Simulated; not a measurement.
# Angle-resolved view of monolayer NbSeS, part 2 of 3

Aim: the bands that angle-resolved photoemission would see on monolayer NbSeS, and the vacuum level.

DFT, LDA, plane-wave PAW, default files, scalar-relativistic.

So far. Step 2 (The crystal that the slab is cut from): At the Fermi level the DOS is 6.22 states/eV a cell, and on the broadened curves Nb 4d holds 71 % of the total there.

**3. Relaxation**

System of this step: NbSeS. The cell holds 3 atoms: 1 S, 1 Nb and 1 Se. Its edges and angles: a = 3.436 Å, b = 3.436 Å, c = 18.229 Å, α = 90.0°, β = 90.0°, γ = 120.0°. It derives from NbSeS. How the cell was made: sheets cut from a layered crystal; 1 sheet. Regions: L1, 1 atom (1 S); L2, 1 atom (1 Nb); L3, 1 atom (1 Se). Vacuum lies along c.

Levels and vacuum steps follow bond lengths, so the atoms are relaxed first. A dipole correction cancels the field between unlike faces. A dispersion term is on. Its parameters are those fitted for PBE, a rough choice beside LDA, which binds strongly by itself.

input.yaml

```yaml
crystal:
  lattice:
    - [3.436157011, 0.0, 0.0]
    - [-1.718078505, 2.975799263, 0.0]
    - [0.0, 0.0, 18.228784532]
  atoms:
    - { symbol: S, position: [0.666666667, 0.333333333, 0.588562804] }
    - { symbol: Nb, position: [0.0, 0.0, 0.505791172], spin: -0.6 }
    - { symbol: Se, position: [0.666666667, 0.333333333, 0.411437196] }
magnetization:
  spin_polarized: true
kpoints:
  mp_grid: { grid: [12, 12, 1] }
scf:
  occupations: { method: fermi_dirac, width: 0.05 }
  n_extra_bands: 8
hamiltonian:
  xc: lda
  pseudopotentials: { kind: paw }
  dispersion: d3bj
output:
  forces: true
  write_potential: true
  volumetric_format: []
efield:
  axis: 3
  dipole_correction: true
relax:
  f_tol: 0.03
  max_steps: 45
```

The run is started by

```sh
$ dft run input.yaml --threads 2 --pin off --max-ram 4096MiB --backend cpu --events-out ev --progress --plain --runs-dir out
```

Numbers of over 12 decimals in the logs are rounded to 6 here.

Log:

```text
Warning: the engine holds no damping parameters fitted to this dispersion correction and functional, so the run takes those fitted to pbe (hamiltonian.dispersion, under Limitations)
[...]
Crystal: 3 atoms, lattice volume = 186.395 Å³
Basis set: ecut = 420 eV, 3589 PW (Γ)
Bands: 26, of which v1, the nominal top of the filled ones, is band 18 counted from 1 (17 counted from 0)
Symmetry: 6 space group operations
k-points: 19 of 144 (time reversal used)
[...]
Starting moments: Σ|m| = 0.6 μB on 1 of 3 sites
[...]
SCF iter   1: F=—  HF=-10699.821703 eV  |F-HF|=—  |Δ(HF+E_count)|=         —  Δρ=1.92e-2 (↑1.70e-2 ↓1.92e-2)  dr2=3.77e0  dr2_m=9.73e-3  M=-0.447 μB ∫|m|=0.485 μB  β_m=1.00  ethr=3.10e-3  p=0.000 e·Å  D=1.96e-6 V/Å  ΔV_dip=-0.00 eV  dr2_dipole=8.16e-3  V_vac-E_F(+/−)=6.75/6.75 eV  ⟨swp⟩=9.6  Hψ=5784  notcnv=0
[...]
efield: sawtooth ramp at fractional position 0.9500 (placed from the atoms, in the widest stretch of the axis that holds none; the zero of the levels goes with the place), width 0.1000; the density the first Hamiltonian is built on has a dipole p = 0.000 e·Å; the dipole correction subtracts the counter field D = 1.96e-6 V/Å, which shifts the + side's vacuum level by -0.00 eV against the − side's; the planar-averaged density in the ramp window peaks in size at 8.8e-6 e/Å³
[...]
spin=Collinear: LDOS preconditioning applied to the charge; magnetization (m = ρ↑ − ρ↓) channel mixes plain (no charge-response kernel on spin).
SCF iter   2: F=—  HF=-10699.254344 eV  |F-HF|=—  |Δ(HF+E_count)|=   5.67e-1  Δρ=1.16e-2 (↑1.14e-2 ↓1.16e-2)  dr2=1.45e0  dr2_m=9.45e-5  M=-0.430 μB ∫|m|=0.463 μB  β_m=0.49  ethr=3.10e-3  p=-0.007 e·Å  D=-6.89e-3 V/Å  ΔV_dip=0.13 eV  dr2_dipole=4.64e-3  V_vac-E_F(+/−)=6.44/6.31 eV  ⟨swp⟩=2.1  Hψ=1688  notcnv=0  defer=146
density mixer auto → msr1: a metal under ldos (density of states about μ 0.86 of a free-electron gas's, 10 screened modes)
SCF iter   3: F=—  HF=-10699.071117 eV  |F-HF|=—  |Δ(HF+E_count)|=   1.83e-1  Δρ=3.83e-3 (↑3.44e-3 ↓3.83e-3)  dr2=6.46e-2  dr2_m=3.14e-3  M=-0.364 μB ∫|m|=0.390 μB  β_m=0.63  ethr=3.10e-3  p=-0.011 e·Å  D=-1.04e-2 V/Å  ΔV_dip=0.19 eV  dr2_dipole=2.20e-3  V_vac-E_F(+/−)=6.14/5.95 eV  ⟨swp⟩=2.4  Hψ=1470  notcnv=0  defer=146
[...]
SCF iter  11: F=-10699.097078 eV  HF=-10699.097078 eV  |F-HF|=6.94e-9  |Δ(HF+E_count)|=   1.80e-7  Δρ=1.41e-6 (↑1.41e-6 ↓1.09e-6)  dr2=6.29e-9  dr2_m=1.48e-9  M=-0.000 μB ∫|m|=0.000 μB  ethr=3.48e-10  p=-0.012 e·Å  D=-1.17e-2 V/Å  ΔV_dip=0.21 eV  dr2_dipole=1.89e-10  V_vac-E_F(+/−)=6.13/5.92 eV  ⟨swp⟩=9.3  Hψ=5616  notcnv=0
WARN: the starting moments were not kept: the SCF closed with an absolute magnetisation of 3.3e-4 μB, where they sum to 0.6 μB in size (1 site). That is at most 0.1 of that sum. Measured as dr2_m measures the in/out step, that magnetisation stands 1.6e-8 eV from none, at or under the dr2_threshold of 2.3e-5 eV: it is no larger than a step whose dr2_m would equal this threshold. The system may hold no moment; this SCF [...]
SCF 1 converged in 11 iterations: F = -10699.097078 eV  dr2 = 6.29e-9
[...]
relax step   1: F+E_penalty+E_count = -10699.09707773 eV  Δ(F+E_penalty+E_count) = +0.000e0 eV  max|allowed force component| = 8.458e-1 eV/Å  Δτ_max = 0.0000 Å  (11 SCF iters, dr2 threshold 2.25e-5 eV, accepted)
[...]
Starting moments: Σ|m| = 0.6 μB on 1 of 3 sites; this step starts from the density that it was given
[...]
iter 1 solved again at ethr=1.03e-4 eV; its pass at ethr=3.10e-3 eV (dr2=3.59e-2 eV) is discarded
SCF iter   1: F=—  HF=-10699.040729 eV  |F-HF|=—  |Δ(HF+E_count)|=         —  Δρ=1.96e-3 (↑1.95e-3 ↓1.96e-3)  dr2=3.90e-2  dr2_m=3.05e-5  M=-0.000 μB ∫|m|=0.001 μB  β_m=0.40  ethr=1.03e-4  p=-0.012 e·Å  D=-1.18e-2 V/Å  ΔV_dip=0.21 eV  dr2_dipole=2.05e-3  V_vac-E_F(+/−)=6.24/6.02 eV  ⟨swp⟩=2.0  Hψ=4604  notcnv=0  defer=143
efield: sawtooth ramp at fractional position 0.9500 (handed on by an earlier solve), width 0.1000; the density the first Hamiltonian is built on has a dipole p = -0.012 e·Å; the dipole correction subtracts the counter field D = -1.18e-2 V/Å, which shifts the + side's vacuum level by +0.21 eV against the − side's; the planar-averaged density in the ramp window peaks in size at 9.1e-6 e/Å³
[...]
SCF iter   2: F=—  HF=-10699.043139 eV  |F-HF|=—  |Δ(HF+E_count)|=   2.41e-3  Δρ=1.25e-3 (↑1.25e-3 ↓1.25e-3)  dr2=1.49e-2  dr2_m=1.22e-5  M=-0.000 μB ∫|m|=0.001 μB  β_m=0.52  ethr=1.03e-4  p=-0.010 e·Å  D=-9.44e-3 V/Å  ΔV_dip=0.17 eV  dr2_dipole=9.87e-4  V_vac-E_F(+/−)=6.22/6.04 eV  ⟨swp⟩=1.9  Hψ=1070  notcnv=0  defer=146
[...]
SCF iter   5: F=-10699.048044 eV  HF=-10699.048042 eV  |F-HF|=1.70e-6  |Δ(HF+E_count)|=   1.63e-5  Δρ=2.44e-5 (↑2.42e-5 ↓2.44e-5)  dr2=4.04e-6  dr2_m=1.01e-10  M=-0.000 μB ∫|m|=0.000 μB  ethr=1.28e-7  p=-0.005 e·Å  D=-4.70e-3 V/Å  ΔV_dip=0.09 eV  dr2_dipole=1.33e-7  V_vac-E_F(+/−)=6.21/6.13 eV  ⟨swp⟩=10.3  Hψ=7520  notcnv=0
the starting moments were not kept: the SCF closed with an absolute magnetisation of 8.8e-5 μB, where they sum to 0.6 μB in size (1 site). That is at most 0.1 of that sum. Measured as dr2_m measures the in/out step, that magnetisation stands 1.0e-9 eV from none, at or under the dr2_threshold of 4.5e-5 eV: it is no larger than a step whose dr2_m would equal this threshold.
SCF 2 converged in 5 iterations: F = -10699.048044 eV  dr2 = 4.04e-6
relax step   2: F+E_penalty+E_count = -10699.04804410 eV  Δ(F+E_penalty+E_count) = +4.903e-2 eV  max|allowed force component| = 1.546e0 eV/Å  Δτ_max = 0.1248 Å  (5 SCF iters, dr2 threshold 4.47e-5 eV, rejected (line search))
SCF iter   1: F=—  HF=-10699.133817 eV  |F-HF|=—  |Δ(HF+E_count)|=         —  Δρ=1.15e-3 (↑1.13e-3 ↓1.15e-3)  dr2=9.95e-3  dr2_m=5.35e-5  M=0.000 μB ∫|m|=0.001 μB  β_m=0.30  ethr=3.47e-4  p=-0.005 e·Å  D=-4.70e-3 V/Å  ΔV_dip=0.09 eV  dr2_dipole=1.83e-4  V_vac-E_F(+/−)=6.14/6.06 eV  ⟨swp⟩=5.9  Hψ=3294  notcnv=0  defer=146
[...]
SCF iter   8: F=-10699.136782 eV  HF=-10699.136782 eV  |F-HF|=4.83e-9  |Δ(HF+E_count)|=   1.50e-8  Δρ=7.46e-7 (↑7.22e-7 ↓7.46e-7)  dr2=4.16e-9  dr2_m=2.95e-12  M=-0.000 μB ∫|m|=0.000 μB  ethr=5.42e-11  p=-0.007 e·Å  D=-6.39e-3 V/Å  ΔV_dip=0.12 eV  dr2_dipole=2.60e-10  V_vac-E_F(+/−)=6.13/6.01 eV  ⟨swp⟩=6.8  Hψ=5885  notcnv=0
[...]
SCF 3 converged in 8 iterations: F = -10699.136782 eV  dr2 = 4.16e-9
relax step   3: F+E_penalty+E_count = -10699.13678248 eV  Δ(F+E_penalty+E_count) = -3.970e-2 eV  max|allowed force component| = 1.597e-1 eV/Å  Δτ_max = 0.0554 Å  (8 SCF iters, accepted)
[...]
relax step   4: F+E_penalty+E_count = -10699.13747822 eV  Δ(F+E_penalty+E_count) = -6.957e-4 eV  max|allowed force component| = 6.211e-2 eV/Å  Δτ_max = 0.0043 Å  (5 SCF iters, dr2 threshold 1.59e-6 eV, accepted)
SCF iter   1: F=—  HF=-10699.137708 eV  |F-HF|=—  |Δ(HF+E_count)|=         —  Δρ=6.87e-5 (↑6.32e-5 ↓6.87e-5)  dr2=4.80e-5  dr2_m=1.44e-6  M=0.000 μB ∫|m|=0.000 μB  β_m=0.30  ethr=6.10e-7  p=-0.006 e·Å  D=-5.63e-3 V/Å  ΔV_dip=0.10 eV  dr2_dipole=1.38e-5  V_vac-E_F(+/−)=6.11/6.00 eV  ⟨swp⟩=2.3  Hψ=2034  notcnv=0  defer=146
[...]
SCF iter   7: F=-10699.137584 eV  HF=-10699.137584 eV  |F-HF|=8.02e-10  |Δ(HF+E_count)|=   2.06e-9  Δρ=2.13e-7 (↑2.13e-7 ↓1.87e-7)  dr2=2.43e-10  dr2_m=1.07e-11  M=0.000 μB ∫|m|=0.000 μB  ethr=4.12e-12  p=-0.005 e·Å  D=-4.98e-3 V/Å  ΔV_dip=0.09 eV  dr2_dipole=1.79e-11  V_vac-E_F(+/−)=6.10/6.01 eV  ⟨swp⟩=5.4  Hψ=4847  notcnv=0
[...]
SCF 5 converged in 7 iterations: F = -10699.137584 eV  dr2 = 2.43e-10
relax step   5: F+E_penalty+E_count = -10699.13758369 eV  Δ(F+E_penalty+E_count) = -1.055e-4 eV  max|allowed force component| = 1.428e-3 eV/Å  Δτ_max = 0.0022 Å  (7 SCF iters, accepted)
NSCF: frozen V_eff on 19 k-points
the band table was solved once a step of the walk had ended and its energy, with any forces and stress, was formed, with the checks that follow a solve (7042 applications of the Hamiltonian). They found nothing against the state; the energy, forces and stress were not computed again (output.eigenvalues in the input reference)
WARN: The output density's exchange-correlation potential varies sharply where the density is thin. Do not read a vacuum level from v_tot or v_xc, or from such a field of the output density. On a cell that repeats whose density bears no net charge and no dipole along the vacuum's axis use v_es (v_loc + v_h of the components); under efield.dipole_correction with no amplitude use v_es + v_field, which holds any externa [...]
SCF converged after 7 iterations
Magnetization: 0.0000 μB (17.5000 up, 17.5000 down)
Absolute magnetization: 0.0000 μB (∫|ρ↑−ρ↓|, with the PAW one-centre terms)
[...]
Per-site moments (μB) at R_I (Å): [(1.2826589212484365e-7, 1.012219), (1.1493480834639904e-6, 1.012219), (2.705790128164086e-8, 1.072974)]
Free energy (F): -10699.137584 eV
[...]
Internal energy: -10699.111089 eV  (E = F + TS)
E sigma→0 (E₀):  -10699.124336 eV
Entropy (-TS):   -0.026495 eV (-8.832 meV/atom)
Fermi energy:    -0.788271 eV
Dipole field:    D = -0.004974 V/Å  (p = -0.005123 e·Å, saw-weighted, corrected)
Work function:   Φ+ = 6.0984 eV   Φ− = 6.0077 eV
Levels:          The Fermi level and band energies are counted from a zero that moves with the ramp; work functions are not
[...]
--- Forces (eV/Å), atoms counted from 1 ---
  atom   1  S      0.00000000     0.00000000    -0.00115834
  atom   2  Nb     0.00000000     0.00000000     0.00073532
  atom   3  Se     0.00000000     0.00000000     0.00123242
  max |Σ_I F_I| component: 8.09e-4 eV/Å
--- Band table (eV; the first three rows and the last of 38) ---
  k-point 0 ↑: bands = [... 14 lower, -2.0058, -1.8311, -1.8311, 0.2619, 2.1514, 2.1514, 2.5030, 2.5030, ... 4 higher]
  k-point 1 ↑: bands = [... 14 lower, -2.3807, -1.9419, -1.6093, 0.1539, 1.9843, 2.3084, 2.3283, 2.4261, ... 4 higher]
  k-point 2 ↑: bands = [... 14 lower, -2.9626, -2.1445, -1.5502, -0.2104, 1.7730, 2.1588, 2.2490, 2.7730, ... 4 higher]
  k-point 18 ↓: bands = [... 14 lower, -4.0291, -3.1873, -2.2132, -0.3450, 0.9622, 3.0041, 3.1074, 4.0228, ... 4 higher]
--- Relaxed structure (5 steps of the walk, 4 accepted, 0 SCFs on fresh bases) ---
  F+E_penalty+E_count = -10699.13758369 eV   max|allowed force component| = 1.428e-3 eV/Å
  atoms:
    - { symbol: S, position: [0.666667, 0.333333, 0.585511] }
    - { symbol: Nb, position: [-2.4671622798169472e-17, -1.2335811347385948e-17, 0.506285] }
    - { symbol: Se, position: [0.666667, 0.333333, 0.413995] }
```

Run time: 20 s. Hardware: 2 threads of Intel Xeon 6975P-C (Granite Rapids), shared host; peak memory 0.57 GiB; 39 s of CPU time.

Step by step:

| step | energy less that of the first step (eV) | largest force component (eV/Å) |
| --- | --- | --- |
| 1 | 0.0000 | 0.8458 |
| 2 | 0.0490 | 1.5457 |
| 3 | -0.0397 | 0.1597 |
| 4 | -0.0404 | 0.0621 |
| 5 | -0.0405 | 0.0014 |

Relaxation step 2 was tried and not accepted.

The run keeps the 6 symmetry operations that it works with, so distortions that break them were not tested.

The atoms that moved most (Å):

| atom | dx | dy | dz | length |
| --- | --- | --- | --- | --- |
| S1 | 0.000 | 0.000 | -0.056 | 0.056 |
| Se3 | 0.000 | 0.000 | 0.047 | 0.047 |
| Nb2 | 0.000 | 0.000 | 0.009 | 0.009 |

The relaxed structure:

```
S Nb Se
1.0
     3.43616    0.00000    0.00000
    -1.71808    2.97580    0.00000
     0.00000    0.00000   18.22878
S Nb Se
1 1 1
Direct
  0.66667 0.33333 0.58551
  0.00000 0.00000 0.50628
  0.66667 0.33333 0.41399
```

Numbers from this step:

```yaml
free_energy: -10699.1376 eV
energy_at_zero_smearing: -10699.1243 eV
smearing_term_ts: 0.02650 eV
fermi_energy: -0.7883 eV
symmetry_operations: 6
work_function_upper_face: 6.098 eV
work_function_lower_face: 6.008 eV
```

The relaxation ends 14 meV an atom lower, with a largest force component of 0.0014 eV/Å. The starting moments have collapsed: the run ends non-magnetic.

**4. Bands by layer**

The main run: bands along the zone's path, the projected DOS and the planar potential.

input.yaml

```yaml
crystal:
  lattice:
    - [3.436157011, -3.0e-10, 0.0]
    - [-1.7180785053, 2.9757992631, 0.0]
    - [0.0, 0.0, 18.228784532]
  atoms:
    - { symbol: S, position: [0.6666666667, 0.3333333333, 0.5855114646] }
    - { symbol: Nb, position: [0.0, 0.0, 0.5062848359], spin: -0.6 }
    - { symbol: Se, position: [0.6666666667, 0.3333333333, 0.4139948715] }
magnetization:
  spin_polarized: true
kpoints:
  mp_grid: { grid: [12, 12, 1] }
scf:
  occupations: { method: fermi_dirac, width: 0.05 }
  n_extra_bands: 8
hamiltonian:
  xc: lda
  pseudopotentials: { kind: paw }
output:
  forces: true
  write_potential: true
  volumetric_format: []
  efg: { contact_densities: true }
  dos:
    projected: true
    de: 0.05
    e_range: [-30, 12]
    method: { smearing: { sigma: 0.15, scheme: gaussian } }
  eigenstates:
    kpoints:
      - [0.33333333, 0.33333333, 0.0]
      - [0.31666667, 0.31666667, 0.0]
      - [0.3, 0.3, 0.0]
      - [0.28333333, 0.28333333, 0.0]
      - [0.26666667, 0.26666667, 0.0]
      - [0.25, 0.25, 0.0]
      # [... 40 more points ...]
      - [0.36666667, 0.26666667, 0.0]
      - [0.35, 0.3, 0.0]
    e_range: [-8.0, 4.0]
    unfold:
      supercell_matrix: [[1, 0, 0], [0, 1, 0], [0, 0, 1]]
      layers:
        axis: 3
        edges: [0.192004, 0.435026, 0.458614, 0.541386, 0.564974, 0.807996]
efield:
  axis: 3
  dipole_correction: true
```

Log:

```text
[...]
Crystal: 3 atoms, lattice volume = 186.395 Å³
Basis set: ecut = 420 eV, 3589 PW (Γ)
Bands: 26, of which v1, the nominal top of the filled ones, is band 18 counted from 1 (17 counted from 0)
Symmetry: 6 space group operations
k-points: 19 of 144 (time reversal used)
[...]
Starting moments: Σ|m| = 0.6 μB on 1 of 3 sites
[...]
SCF iter   1: F=—  HF=-10699.046534 eV  |F-HF|=—  |Δ(HF+E_count)|=         —  Δρ=2.10e-2 (↑1.57e-2 ↓2.10e-2)  dr2=3.68e0  dr2_m=3.27e-2  M=-0.188 μB ∫|m|=0.194 μB  β_m=0.44  ethr=3.10e-3  p=0.000 e·Å  D=2.73e-6 V/Å  ΔV_dip=-0.00 eV  dr2_dipole=3.25e-3  V_vac-E_F(+/−)=6.83/6.83 eV  ⟨swp⟩=9.7  Hψ=5806  notcnv=0  defer=2
[...]
SCF iter  13: F=-10698.197136 eV  HF=-10698.197136 eV  |F-HF|=4.73e-11  |Δ(HF+E_count)|=   1.29e-9  Δρ=1.03e-7 (↑1.03e-7 ↓9.79e-8)  dr2=1.61e-10  dr2_m=2.20e-12  M=-0.000 μB ∫|m|=0.000 μB  ethr=1.00e-12  p=-0.005 e·Å  D=-4.98e-3 V/Å  ΔV_dip=0.09 eV  dr2_dipole=1.61e-11  V_vac-E_F(+/−)=6.10/6.01 eV  ⟨swp⟩=14.6  Hψ=7529  notcnv=0
SCF 1 converged in 13 iterations: F = -10698.197136 eV  dr2 = 1.61e-10
[...]
efield: sawtooth ramp at fractional position 0.9498 (kept from the solve that this one continues, or follows in the run), width 0.1000; the density the first Hamiltonian is built on has a dipole p = -0.005 e·Å; the dipole correction subtracts the counter field D = -4.98e-3 V/Å, which shifts the + side's vacuum level by +0.09 eV against the − side's; the planar-averaged density in the ramp window peaks in size at 1.1e-5 e/Å³
SCF converged after 13 iterations
Magnetization: -0.0000 μB (17.5000 up, 17.5000 down)
Absolute magnetization: 0.0000 μB (∫|ρ↑−ρ↓|, with the PAW one-centre terms)
[...]
Per-site moments (μB) at R_I (Å): [(-9.7224394349296e-7, 1.012219), (-5.888881794589474e-6, 1.012219), (-1.9298717400622588e-7, 1.072974)]
Free energy (F): -10698.197136 eV
[...]
Internal energy: -10698.170641 eV  (E = F + TS)
E sigma→0 (E₀):  -10698.183888 eV
Entropy (-TS):   -0.026495 eV (-8.832 meV/atom)
Fermi energy:    -0.788259 eV
Dipole field:    D = -0.004985 V/Å  (p = -0.005135 e·Å, saw-weighted, corrected)
Work function:   Φ+ = 6.0985 eV   Φ− = 6.0076 eV
[...]
--- Forces (eV/Å), atoms counted from 1 ---
  atom   1  S     -0.00000000     0.00000000     0.09034023
  atom   2  Nb    -0.00000000     0.00000000     0.00840666
  atom   3  Se    -0.00000000     0.00000000    -0.09793820
  max |Σ_I F_I| component: 8.09e-4 eV/Å
[...]
atom   1  S  V_zz =    -3.737497   η = 0.0000   by run symmetry: allowed
            electrostatic potential = -1625.297149 V   contact ρ = 19605.694888 e/Å³   contact ρ_s (e/Å³): all electrons -0.000001, valence -0.000002
  atom   2  Nb V_zz =    -7.091597   η = 0.0000   by run symmetry: allowed
[...]
atom   3  Se V_zz =   -12.427410   η = 0.0000   by run symmetry: allowed
[...]
--- Band table (eV; the first three rows and the last of 38) ---
  k-point 0 ↑: bands = [... 14 lower, -2.0057, -1.8311, -1.8311, 0.2619, 2.1514, 2.1514, 2.5030, 2.5030, ... 4 higher]
  k-point 1 ↑: bands = [... 14 lower, -2.3807, -1.9419, -1.6093, 0.1539, 1.9843, 2.3085, 2.3283, 2.4261, ... 4 higher]
  k-point 2 ↑: bands = [... 14 lower, -2.9626, -2.1445, -1.5502, -0.2104, 1.7730, 2.1588, 2.2490, 2.7730, ... 4 higher]
  k-point 18 ↓: bands = [... 14 lower, -4.0291, -3.1873, -2.2132, -0.3450, 0.9622, 3.0041, 3.1074, 4.0228, ... 4 higher]
```

Run time: 16 s. Hardware: 2 threads; peak memory 0.63 GiB; 31 s of CPU time.

This step gave:

```
free energy                                    : -10698.1971 eV
energy at zero smearing                        : -10698.1839 eV
share of occupied states in no projected shell : 0.0101 of the occupied states in the window
DOS at the Fermi level                         : 3.120 states/eV/cell
```

A(k,E), total, spin up over k along the path and E. Zero: Fermi level.

Ten even steps from '0' (0.02 eV⁻¹) to '9' (3.72 eV⁻¹), each cell a mean:
```
001455567899899886555555531000
002334444321112334433333333200
331000000000000000000000000233
100000000001110000000000000001
000000001233333310000000000000
332000123200000132100000011233
012333321000000002333333332100
000113333332123332122222100000
123332111258986434567766643211
321112334443234333321111242223
111232124421112442110000013211
345643465456775456443222223543
455322422331113322432233322344
543356433100000123456544443345
443432221000000001212344432234
456443333311011233332111124654
110000000123332100012333332111
000000000000000000000000000000
000000000000000000000000000000
000000000000000000000000000000
000000000000000000000000000000
000000000000000000000000000000
```
Columns: k along the path (Å⁻¹) from 0 to 2.88; rows upwards: E (eV) from -7.7 to 3.07.

A(k,E), total, spin dn over k along the path and E. Zero: Fermi level.

Ten even steps from '0' (0.02 eV⁻¹) to '9' (3.72 eV⁻¹), each cell a mean:
```
001455567899899886555555531000
002334444321112334433333333200
331000000000000000000000000233
100000000001110000000000000001
000000001233333310000000000000
332000123200000132100000011233
012333321000000002333333332100
000113333332123332122222100000
123332111258986434567766643211
321112334443234333321111242223
111232124421112442110000013211
345643465456775456443222223543
455322422331113322432233322344
543356433100000123456544443345
443432221000000001212344432234
456443333311011233332111124654
110000000123332100012333332111
000000000000000000000000000000
000000000000000000000000000000
000000000000000000000000000000
000000000000000000000000000000
000000000000000000000000000000
```
Columns: k along the path (Å⁻¹) from 0 to 2.88; rows upwards: E (eV) from -7.7 to 3.07.

A(k,E), top over k along the path and E. Zero: Fermi level.

Ten even steps from '0' (0.01 eV⁻¹) to '9' (1.65 eV⁻¹), each cell a mean:
```
000123468888888885322211100000
001112222211111122221100000000
110000000000000000000000000011
000000000001111000000000000000
000000001344444310000000000000
111000134210000143100000001111
001223431000000002433333321000
000112333321112332122222100000
123432111135653222355666643321
432112211233223211111111243234
221132123321112342211000013222
557866688789998779876533356865
577544533542224532443455544565
654568654100000145578877665556
753443331000000012322344443257
689765444321112344453211136986
111110000134443210013555554211
000000000000000000000011100000
000000000000000000000000000000
000000000000000000000000000000
000000000000000000000000000000
000000000000000000000000000000
```
Columns: k along the path (Å⁻¹) from 0 to 2.88; rows upwards: E (eV) from -7.7 to 3.07.

(Part 2 of 3 ends here.)

[Logs are printed without paths, hosts, clocks, repeated set-up lines and the standing remarks that a program may print on its own settings, such as how far it seeks lower states.]

[Hosts, paths, dates, database ids (printed as entryN), source tags and the programs' standing remarks are cut or masked in the printed files.]

[Maps of the electrostatic potential energy from the program leave out the sawtooth potential of an applied field or a dipole correction, so their vacuum need not be flat; work functions include it.]
